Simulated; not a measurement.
# Mg_Al in AlN (F-43m), charge +1, part 2 of 2

Wanted: the geometry of Mg_Al at charge +1 in AlN (F-43m), and the states that it brings. We take a cell of 54 host atoms with 1 Al taken out and 1 Mg put in.

Plane-wave PAW DFT, r2SCAN; relaxation and single points of a defect supercell at fixed charge in a uniform background.

So far: The starting structure; Relaxing the atoms, r2SCAN.

### 3. Single point

Level of this step: plane-wave PAW DFT, r2SCAN; single point of a charged defect supercell on the structure relaxed with r2SCAN; PAW set soft_1.

Defect states can disperse in a cell of this size, so the energy is taken again at a 2×2×2 shifted mesh, on the relaxed structure. This run also reports how far each state near the gap is spread, and the spin density at the nuclei.

The sampling is now a 2×2×2 shifted mesh.

Input file qp1_M2.point/input.yaml:

```yaml
crystal:
  checkpoint: "../qp1_M2.relax.run"
  host: checkpoint
total_charge: 1
basis:
  ecutwfc: 500
  xc_grid: 2
hamiltonian:
  xc: r2scan
  pseudopotentials: { kind: paw, paw: { folder: soft_1 } }
kpoints:
  mp_grid: { grid: [2, 2, 2], shift: [0.5, 0.5, 0.5] }
magnetization:
  spin_polarized: true
  initial_magnetization: 2
  spin_locking: { lock_magnetization: hard }
scf:
  occupations: { method: fermi_dirac, width: 0.01 }
  max_iter: 60
output:
  forces: true
  eigenvalues: true
  charged_corrections:
    epsilon: 4.64
    static_epsilon: 8.51
    defect_position: [0.333333, 0.666667, 0.666667]
  eigenstates: { localisation: true }
  populations: true
  efg: {}
checkpoint:
  read: "../qp1_M2.relax.run"
  write: "../qp1_M2.point.run"
  compress: false
  write_wavefunctions: false
  write_every: 100000
```

Launch:

```
dft run input.yaml --threads 4 --pin off --max-ram 7536MiB --backend cpu --events-out ev --progress --plain --runs-dir out
```

Numbers of over 12 decimals in the logs are rounded to 6 here.

The program printed:

```text
[...]
crystal.checkpoint: the structure is that of <dir>, a `relax` run, at its step 7: its result, under r2scan at a charge of 1 e; 54 atoms read, 0 with a starting moment; crystal.structure_sha256 for this input is
[...]
Crystal: 54 atoms, lattice volume = 563.102 Å³
Basis set: ecut = 500 eV, 14331 PW (Γ), exchange–correlation on 144×144×144 points (8 copies of the dense FFT grid, shifted against one another)
Bands: 166, of which v1, the nominal top of the filled ones, is band 111 counted from 1 (110 counted from 0)
Symmetry: 1 space group operations
[...]
k-points: 4 of 8 (time reversal used)
[...]
Stability of the state it starts from, as read at its close in the collinear treatment: not read, because the mixer in use, unlike msr1, does not test its closes by its own steps (another_mixer); its run was given moments
Starting moments: Σ|m| = 2 μB on 54 of 54 sites; this step starts from the density that it was given
[...]
SCF iter  12: F=-26456.948813 eV  HF=-26456.948813 eV  |F-HF|=1.38e-8  |Δ(HF+E_count)|=   5.33e-8  Δρ=1.73e-6 (↑1.73e-6 ↓1.73e-6)  dr2=3.83e-8  dr2_τ=6.05e-10  dr2_m=9.47e-10  M=2.000 μB ∫|m|=2.230 μB  ethr=4.50e-11  ⟨swp⟩=16.8  Hψ=8195  notcnv=0
SCF 1 converged in 12 iterations: F = -26456.948813 eV  dr2 = 3.83e-8
[...]
this state was not tested for a lower state beside it, because the mixer in use, unlike msr1, does not test its closes by its own steps (another_mixer; see scf.mixing.algorithm and scf.lower_state_search)
SCF converged after 12 iterations
Magnetization: 2.0000 μB (112.0000 up, 110.0000 down)
Absolute magnetization: 2.2330 μB (∫|ρ↑−ρ↓|, with the PAW one-centre terms)
[...]
Per-site moments (μB) at R_I (Å): [(-2.495654173340318e-5, 0.779730), (0.00194327, 0.776872), (-1.3642370988432143e-5, 0.778655), [... 51 left out ...]
Free energy (F): -26456.948813 eV
[...]
Internal energy: -26456.948812 eV  (E = F + TS)
E sigma→0 (E₀):  -26456.948813 eV
Entropy (-TS):   -0.000000 eV (-0.000 meV/atom)
Fermi energy:    6.724020 (↑ 8.857371, ↓ 6.720661) eV
[...]
--- Forces (eV/Å), atoms counted from 1 ---
  atom   1  Al     0.08778423     0.01195389     0.01181131
  atom   2  N     -0.09505498    -0.05839840    -0.05787002
  [... 2 atoms left out ...]
  atom   5  Al    -0.05072434     0.00039144    -0.28380810
  [... 7 atoms left out ...]
  atom  13  Al    -0.05170858    -0.28605515     0.00201684
  [... 4 atoms left out ...]
  atom  18  N     -0.02228783     0.16534595     0.16495073
  [... 4 atoms left out ...]
  atom  23  Al     0.22206756    -0.48689249     0.22525477
  [... 6 atoms left out ...]
  atom  30  N      0.16486192    -0.02101036     0.16525902
  atom  31  Al     0.22350351     0.22541955    -0.48679050
  [... 2 atoms left out ...]
  atom  34  N      0.16607789     0.16802885    -0.02371183
  atom  35  Mg    -0.37848150    -0.38104706    -0.37922644
  atom  36  N      0.21815036     0.21975886     0.21990680
  [... 16 atoms left out ...]
  atom  53  Al    -0.48575219     0.22247602     0.22477439
  [... 1 atom left out ...]
  max |Σ_I F_I| component: 2.10e-2 eV/Å
--- PAW observables at the nuclei: V_zz in 10²¹ V/m², potentials from the cell's mean, atoms counted from 1 ---
  [... 8 lines on atoms farther from the defect left out ...]
  atom   5  Al V_zz =    +1.131108   η = 0.0440   by run symmetry: allowed
            electrostatic potential = -1230.876075 V   contact ρ = 10108.262983 e/Å³   contact ρ_s (e/Å³): all electrons -0.134835, valence -0.133898
  [... 14 lines on atoms farther from the defect left out ...]
  atom  13  Al V_zz =    +1.133562   η = 0.0413   by run symmetry: allowed
[...]
atom  18  N  V_zz =    +4.863418   η = 0.0375   by run symmetry: allowed
[...]
atom  23  Al V_zz =    -0.606522   η = 0.0059   by run symmetry: allowed
[...]
atom  30  N  V_zz =    +4.851508   η = 0.0381   by run symmetry: allowed
[...]
atom  31  Al V_zz =    -0.607933   η = 0.0008   by run symmetry: allowed
[...]
atom  34  N  V_zz =    +4.868749   η = 0.0378   by run symmetry: allowed
[...]
atom  35  Mg V_zz =    -1.334240   η = 0.0060   by run symmetry: allowed
[...]
atom  36  N  V_zz =    +1.911911   η = 0.0009   by run symmetry: allowed
[...]
atom  53  Al V_zz =    -0.605624   η = 0.0020   by run symmetry: allowed
[...]
--- Charged-cell corrections in eV (Makov–Payne, q = +1.000 e, ε = 4.640 of the electrons, 8.510 with the ions) ---
[...]
E_corr1          = +0.542727  (monopole, q²α_M/2εL)
  F Makov-Payne    = n/a  (the rows are of the electrons' constant alone; dft place-levels tells what screens the charge)
[...]
--- Band table (eV; the first three rows and the last of 8) ---
[...]
[... further k-points left out ...]
--- Löwdin populations: 54 sites ---
  site symbol       q [e]    m [muB]
     0     Al      1.8765    -0.0003
     1      N      6.0388     0.0028
  [... 2 atoms left out ...]
     4     Al      1.9044    -0.0176
  [... 7 atoms left out ...]
    12     Al      1.9044    -0.0176
  [... 4 atoms left out ...]
    17      N      5.9981     0.4315
  [... 4 atoms left out ...]
    22     Al      1.9005    -0.0098
  [... 6 atoms left out ...]
    29      N      5.9985     0.4308
    30     Al      1.9005    -0.0098
  [... 2 atoms left out ...]
    33      N      5.9979     0.4319
    34     Mg      8.3827    -0.0220
    35      N      6.1131     0.2246
  [... 16 atoms left out ...]
    52     Al      1.9006    -0.0098
  [... 1 atom left out ...]
  spilling = 0.007726 (of n_electrons = 222.000000)
```

Run time: 2 min. Hardware: 4 threads of Arm Neoverse V1, shared host; peak memory 3 GiB.

The column dr2 measures how far the density is from self-consistency, as an energy; F and HF (Harris–Foulkes) agree once it is small.

Under r2SCAN at a 2×2×2 shifted mesh the largest force component on this structure is 0.49 eV/Å, so it isn't at rest in these settings.

From eigenstates.tsv, first k-point; energies on the run's zero. The participation number counts the atoms that a state is spread over, of 54; bands count from 0.

```csv
spin,band,energy (eV),occupation,participation,largest share on,share
down,104,6.370,1.00,26.6,N42,0.07
down,105,6.381,1.00,28.4,N28,0.08
down,106,6.381,1.00,28.5,N12,0.08
down,107,6.563,1.00,6.7,N36,0.34
down,108,6.590,1.00,26.0,N10,0.07
down,109,6.590,1.00,26.0,N10,0.07
down,110,7.214,0.00,5.6,N30,0.34
down,111,7.215,0.00,5.6,N34,0.34
down,112,11.842,0.00,49.9,Al9,0.03
down,113,11.923,0.00,49.9,Al27,0.03
down,114,11.924,0.00,49.9,Al11,0.03
up,106,6.284,1.00,26.5,N12,0.10
up,107,6.284,1.00,26.5,N16,0.09
up,108,6.371,1.00,33.7,N10,0.05
up,109,6.371,1.00,33.7,N10,0.05
up,110,6.591,1.00,30.5,N38,0.05
up,111,6.591,1.00,30.5,N38,0.05
up,112,11.815,0.00,49.7,Al9,0.03
up,113,11.914,0.00,49.9,Al27,0.03
up,114,11.915,0.00,49.9,Al9,0.03
up,115,12.016,0.00,53.4,N10,0.02
up,116,12.654,0.00,49.6,Al33,0.03
```

Under r2SCAN at the first k-point of a 2×2×2 shifted mesh, the highest filled state is spin up, spread over 30 of 54 atoms, and the lowest empty one, 0.62 eV above it, is spin down, spread over 6 of 54 atoms.

Valence electrons by atom (Löwdin), nearest atoms first, with the excess over far atoms of the same element, which can also hold differences between inequivalent host sites (the log counts sites from 0):

```csv
atom,distance from the centre (Å),electrons,excess
Mg35,0.02,8.383,-
N36,2.00,6.113,0.087
N18,2.07,5.998,-0.028
N34,2.08,5.998,-0.028
N30,2.08,5.999,-0.027
Al23,3.09,1.901,0.027
Al31,3.09,1.901,0.027
Al53,3.10,1.901,0.027
```

The largest moments in the atoms' spheres: N34 0.30, N18 0.30, N30 0.30, N36 0.15, N20 0.10, N42 0.10 μB.

Isotropic hyperfine couplings from the contact spin densities (Fermi contact term with core polarisation, no dipolar part), the largest:

```csv
atom,isotope,distance from the centre (Å),contact spin density (e/Å³),A (MHz)
Al21,27Al,3.12,-0.135,-11.7
Al5,27Al,3.11,-0.135,-11.6
Al51,27Al,3.12,-0.135,-11.6
Al25,27Al,3.12,-0.135,-11.6
Al13,27Al,3.12,-0.135,-11.6
Al47,27Al,3.13,-0.135,-11.6
Al33,27Al,3.14,-0.114,-9.8
Al17,27Al,3.14,-0.114,-9.8
Al29,27Al,3.14,-0.114,-9.8
N34,14N,2.08,0.335,8.0
```

From the caveats of place-levels on the r2SCAN run of this state at a 2×2×2 shifted mesh, each cut to its opening words:

- charge +1 (2 μB): its alignment with the host at atomic sites is doubtful: the mean over the far sites moves by -0.1906 eV from their farther parts to their nearer, more than [...]
- charge +1 (2 μB): the host's ions (past the first shell or, of a walk that freed a part, those that it held) aren't shown at rest: they stand up to 0.057 Å off their sites, 1.09 [...]
- charge +1 (2 μB): flagged: stability check not made

### 4. What came out

- charge: +1
- total moment: 2.00 μB, locked in the input
- energy gained in the first finished relaxation of this state as set up: 2.40 eV, from the randomly displaced start
- largest displacement from the ideal sites: 0.18 Å
- neighbours of Mg35: N 1.98, N 2.08, N 2.08, N 2.08, Al 3.08, Al 3.08, Al 3.08, Al 3.12, Al 3.12, Al 3.12, Al 3.12, Al 3.12, Al 3.12 Å
- move of Mg35 off its site: 0.02 Å
- highest filled state at the first k-point: spin up, spread over 30 of 54 atoms
- lowest empty state at the first k-point: 0.62 eV above it, spin down, spread over 6 of 54 atoms
- largest moment in an atom's sphere: 0.30 μB on N34; 2 others come within a tenth of that

In words: At charge +1 the cell relaxes by 2.40 eV from its start (a figure that depends in part on that start) in its first finished relaxation; after the last one (r2SCAN) atoms stand up to 0.18 Å from the ideal sites; at the first k-point the highest filled state is spread over 30 of 54 atoms and the lowest empty one lies 0.62 eV above it. place-levels (r2SCAN) holds charge +1 at 2 μB (lowest) and 0 μB (0.13 eV over the lowest), and puts (+1/0) at -0.02 eV above the valence top, with a gap of 3.92 eV. The energy fell by 2.405 eV from the randomly displaced start; against the sites as typed, N34 ends farthest off, by 0.18 Å, once the mean shift is taken out. Against a neutral run at the same places, place-levels reads the difference in charge as narrow (1.17 Å where it is widest against the cell, wide from 1.31 Å); the carrier so read can be that of either run. Limits: r2SCAN makes the gap too small and tends to spread out bound carriers; force components of up to 0.49 eV/Å remain in a run at the final settings.

[Logs are printed without paths, hosts, clocks, repeated set-up lines and the standing remarks that a program may print on its own settings, such as how far it seeks lower states.]

[Hosts, paths, dates, database ids (printed as entryN), source tags and the programs' standing remarks are cut or masked in the printed files.]

[A defect's name tells the site on which it was built; relaxed atoms can leave that site.]

[For some hosts the program warned that the k-mesh of the response run may be too coarse for force constants and the static dielectric constant; such warnings are not shown here.]
